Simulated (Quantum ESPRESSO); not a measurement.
# GdAl2: which magnetic order is lowest, part 3 of 3

A self-consistent run ends on one state, which hangs on the start. Several orders of GdAl2 are started in Quantum ESPRESSO and their energies compared.

Quantum ESPRESSO 7.5; PBE with U = 6 eV on Gd f (atomic projectors); plane waves with SSSP 1.3 efficiency PBE potentials, no spin-orbit coupling.

So far, absolute magnetization (μB): step 2 (run 1 (ferro ++)) 15.2; step 3 (start 2: antiferro +−) 14.9.

## (6) An input with a fault

One input was spoiled on purpose, to see how the program answers.

Input file pw.in:

```
&CONTROL
  calculation = 'scf'
  prefix = 'pwscf'
  outdir = './tmp'
  pseudo_dir = './pseudo'
  disk_io = 'nowf'
/
&SYSTEM
  ibrav = 0
  nat = 6
  ntyp = 2
  ecutwfc = 50
  ecutrho = 400
  nbnd = 41
  occupations = 'smearing'
  smearing = 'fd'
  degauss = 0.00367493
  nspin = 2
  starting_magnetization(1) = 0.3889
  starting_magnetization(2) = 0
/
&ELECTRONS
  conv_thr = 1.2d-08
  electron_maxstep = 50
  mixing_beta = 0.3
/
ATOMIC_SPECIES
Gd    157.2500 Gd.paw.z_18.atompaw.wentzcovitch.v1.2.upf
Al     26.9815 Al.pbe-n-kjpaw_psl.1.0.0.UPF
CELL_PARAMETERS angstrom
   0.0000000000    3.9421939115    3.9421939115
   3.9421939115    0.0000000000    3.9421939115
   3.9421939115    3.9421939115    0.0000000000
ATOMIC_POSITIONS crystal
Gd      0.5000000000    0.5000000000    0.5000000000
Gd      0.7500000000    0.7500000000    0.7500000000
Al      0.1250000000    0.1250000000    0.1250000000
Al      0.6250000000    0.1250000000    0.1250000000
Al      0.1250000000    0.6250000000    0.1250000000
Al      0.1250000000    0.1250000000    0.6250000000
K_POINTS automatic
1 1 1 0 0 0
HUBBARD {atomic}
U Gd-4f 6.0000
```

Command:

```sh
OMP_NUM_THREADS=1 mpirun -n 4 pw.x -in pw.in > pw.out
```

The log of the run:

```text
[banner, memory and clock lines left out]
Program PWSCF v.7.5 starts

     file Gd.paw.z_18.atompaw.wentzcovitch.v1.2.upf: wavefunction(s)  6S 0P 5D 0D 4F 0F renormalized
     file Al.pbe-n-kjpaw_psl.1.0.0.UPF: wavefunction(s)  3S 3P renormalized
     Message from routine setup:
     using ibrav=0 with symmetry is DISCOURAGED, use correct ibrav instead

     bravais-lattice index     =            0
     lattice parameter (alat)  =      10.5354  a.u.
     unit-cell volume          =     826.8763 (a.u.)^3
     number of atoms/cell      =            6
     number of atomic types    =            2
     number of electrons       =        48.00
     number of Kohn-Sham states=           41
     kinetic-energy cutoff     =      50.0000  Ry
     charge density cutoff     =     400.0000  Ry
     scf convergence threshold =      1.2E-08
     mixing beta               =       0.3000
     number of iterations used =            8  plain     mixing
     Exchange-correlation= SLA  PW   PBX  PBC
                           (   1   4   3   4   0   0   0)
     Hubbard projectors: atomic
     Hubbard parameters of DFT+U (Dudarev formulation) in eV:
     U(Gd-4f) =  6.0000

     Internal variables: lda_plus_u =T, lda_plus_u_kind = 0

     Internal variables: orbital_resolved =F, hub_pot_fix =F, apply_U = F

     [... lines left out ...]
     PseudoPot. # 1 for Gd read from file:
     Gd.paw.z_18.atompaw.wentzcovitch.v1.2.upf
     Pseudo is Projector augmented-wave + core cor, Zval = 18.0

     PseudoPot. # 2 for Al read from file:
     Al.pbe-n-kjpaw_psl.1.0.0.UPF
     Pseudo is Projector augmented-wave + core cor, Zval =  3.0

     atomic species   valence    mass     pseudopotential
     Gd               18.00   157.25000     Gd( 1.00)
     Al                3.00    26.98150     Al( 1.00)

     Starting magnetic structure
     atomic species   magnetization
     Gd              0.389
     Al              0.000

     48 Sym. Ops., with inversion, found (24 have fractional translation)

   Cartesian axes

     site n.     atom                  positions (alat units)
         1        Gd     tau(   1) = (   0.7071068   0.7071068   0.7071068  )
         2        Gd     tau(   2) = (   1.0606602   1.0606602   1.0606602  )
         3        Al     tau(   3) = (   0.1767767   0.1767767   0.1767767  )
         4        Al     tau(   4) = (   0.1767767   0.5303301   0.5303301  )
         5        Al     tau(   5) = (   0.5303301   0.1767767   0.5303301  )
         6        Al     tau(   6) = (   0.5303301   0.5303301   0.1767767  )

     number of k points=     1  Fermi-Dirac smearing, width (Ry)=  0.0037

     Dense  grid:   111643 G-vectors     FFT dimensions: (  72,  72,  72)

     Smooth grid:    39597 G-vectors     FFT dimensions: (  48,  48,  48)

     Generating pointlists ...
     new r_m :   0.2418 (alat units)  2.5480 (a.u.) for type    1
     new r_m :   0.2062 (alat units)  2.1729 (a.u.) for type    2

     Initial potential from superposition of free atoms

     starting charge      47.9805, renormalised to      48.0000

     STARTING HUBBARD OCCUPATIONS:

     =================== HUBBARD OCCUPATIONS ===================
     ------------------------ ATOM    1 ------------------------
     Tr[ns(  1)] (up, down, total) =   7.00000  0.00000  7.00000
     Atomic magnetic moment for atom   1 =   7.00000
     [... lines left out ...]
     ------------------------ ATOM    2 ------------------------
     Tr[ns(  2)] (up, down, total) =   7.00000  0.00000  7.00000
     Atomic magnetic moment for atom   2 =   7.00000
     [... lines left out ...]
     Number of occupied Hubbard levels =   14.0000

     Atomic wfc used for Hubbard projectors are NOT orthogonalized

     Starting wfcs are   80 randomized atomic wfcs
     Checking if some PAW data can be deallocated...

     Self-consistent Calculation

     iteration #  1     ecut=    50.00 Ry     beta= 0.30
     Davidson diagonalization with overlap
     ethr =  1.00E-02,  avg # of iterations =  4.0

     =================== HUBBARD OCCUPATIONS ===================
     ------------------------ ATOM    1 ------------------------
     Tr[ns(  1)] (up, down, total) =   7.00616  0.01998  7.02614
     Atomic magnetic moment for atom   1 =   6.98617
     [... lines left out ...]
     ------------------------ ATOM    2 ------------------------
     Tr[ns(  2)] (up, down, total) =   7.00616  0.01998  7.02614
     Atomic magnetic moment for atom   2 =   6.98617
     [... lines left out ...]
     Number of occupied Hubbard levels =   14.0523

     total energy              =   -1526.02875769 Ry
     estimated scf accuracy    <       0.65803369 Ry

     total magnetization       =    16.00 Bohr mag/cell
     absolute magnetization    =    16.18 Bohr mag/cell

     [... further iterations left out ...]

     iteration # 13     ecut=    50.00 Ry     beta= 0.30
     Davidson diagonalization with overlap
     ethr =  4.89E-11,  avg # of iterations =  2.5

     Magnetic moment per site  (integrated on atomic sphere of radius R)
     atom   1 (R=0.242)  charge= 16.0742  magn=  7.3534
     atom   2 (R=0.242)  charge= 16.0742  magn=  7.3534
     atom   3 (R=0.206)  charge=  1.6642  magn=  0.0530
     atom   4 (R=0.206)  charge=  1.6642  magn=  0.0530
     atom   5 (R=0.206)  charge=  1.6642  magn=  0.0530
     atom   6 (R=0.206)  charge=  1.6642  magn=  0.0530

     End of self-consistent calculation

     =================== HUBBARD OCCUPATIONS ===================
     ------------------------ ATOM    1 ------------------------
     Tr[ns(  1)] (up, down, total) =   7.00900  0.01943  7.02843
     Atomic magnetic moment for atom   1 =   6.98957
     [... lines left out ...]
     ------------------------ ATOM    2 ------------------------
     Tr[ns(  2)] (up, down, total) =   7.00900  0.01943  7.02843
     Atomic magnetic moment for atom   2 =   6.98957
     [... lines left out ...]
     Number of occupied Hubbard levels =   14.0569

     [... lines left out ...]
     the Fermi energy is     8.9357 ev

!    total energy              =   -1526.31890396 Ry
     total all-electron energy =     -3310.890030 Ry
     estimated scf accuracy    <          4.6E-09 Ry
     smearing contrib. (-TS)   =      -0.00933147 Ry
     internal energy E=F+TS    =   -1526.30957249 Ry

     The total energy is F=E-TS. E is the sum of the following terms:
     one-electron contribution =    -258.86343644 Ry
     hartree contribution      =     158.05614175 Ry
     xc contribution           =     -57.76222461 Ry
     ewald contribution        =    -297.93809355 Ry
     Hubbard energy            =       0.00454966 Ry
     one-center paw contrib.   =   -1069.80650930 Ry

     total magnetization       =    16.00 Bohr mag/cell
     absolute magnetization    =    16.11 Bohr mag/cell

     convergence has been achieved in  13 iterations
```

Elapsed: 58 s, on 4 MPI ranks of Arm Neoverse V1, shared host; peak memory 1.3 GiB.

The run converged, but its input is faulty, so its numbers are not to be trusted.

The fault in the input: one k-point for a small cell.

The two runs compared:

| quantity | this run | same start on sound input | difference |
| --- | --- | --- | --- |
| largest moment (μB) | 7.3534 | 7.2851 | 0.0684 |
| magnetization (μB) | 16 | 14.985 | 1.02 |
| absolute magnetization (μB) | 16.105 | 15.236 | 0.869 |

The two runs differ clearly in the magnetization: 16 μB against 15.0 μB.

## (7) Energies of the orders

An order is kept where moments of 0.15 μB or more survive with the typed signs; meshes match where a doubled cell samples the same k points as the first cell.

Orders:

| start | final state | typed order kept | energy over the lowest (meV a seeded atom) | largest site moment (μB) | net moment (μB a cell of the first run) | mesh matched | CPU time (s) |
| --- | --- | --- | --- | --- | --- | --- | --- |
| ferro ++ | ferromagnetic | yes | 0 | 7.285 | 14.98 | yes | 572.6 |
| antiferro +- | antiferromagnetic | yes | 41.36 | 7.188 | 9.30e-4 | yes | 633.5 |
| antiferro q=(0,0,1/2) +-+- | antiferromagnetic | yes | 16.73 | 7.268 | 0 | yes | 3262 |
| no spin polarisation | non-magnetic | - | 17628 | 0 | 0 | yes | 671.4 |

## (8) Occupations of the corrected shells in the lowest state

Occupations of the Hubbard shells:

| block | type | shell | spin | electrons | occupation numbers |
| --- | --- | --- | --- | --- | --- |
| 1 | Gd | 4f | up | 7.01 | 1.001 1.001 1.001 1.001 1.001 1.001 1.001 |
| 1 | Gd | 4f | down | 0.0189 | 0.001 0.003 0.003 0.003 0.003 0.003 0.003 |
| 2 | Gd | 4f | up | 7.01 | 1.001 1.001 1.001 1.001 1.001 1.001 1.001 |
| 2 | Gd | 4f | down | 0.0189 | 0.001 0.003 0.003 0.003 0.003 0.003 0.003 |

## (9) Results

```yaml
lowest_state_found: ferromagnetic (from ferro ++)
largest_site_moment: 7.29 μB
next_state_with_moments: antiferromagnetic, 16.7 meV a seeded atom higher
state_without_moments_under_the_same_u: 17628 meV a seeded atom higher
```

What this shows: Under a U the spinless run pays the Hubbard penalty of a partly filled shell, so its energy overstates what forming the moments gains. The smearing terms TS of the orders run from 9.4 to 21 meV a seeded atom, so the differences would change at a smaller width: an order with a larger TS is lowered more by the smearing. Only these 4 starts were compared; other wavevectors, canted and longer-period orders were not. The 4f shell is half filled, so the spin-only picture is fair. In another run degenerate orbitals of a corrected shell are partly filled, so under the U its energy may be too high.

[Logs and program files are shortened in this print: banners, set-up blocks, solver, clock and traceback lines can be left out without a mark of their own.]

[Logs are printed without paths, hosts, clocks, repeated set-up lines and the standing remarks that a program may print on its own settings, such as how far it seeks lower states.]

[Hosts, paths, dates, database ids (printed as entryN), source tags and the programs' standing remarks are cut or masked in the printed files.]

[Where a cell is said to come from a database of computed structures, the database is the Materials Project.]
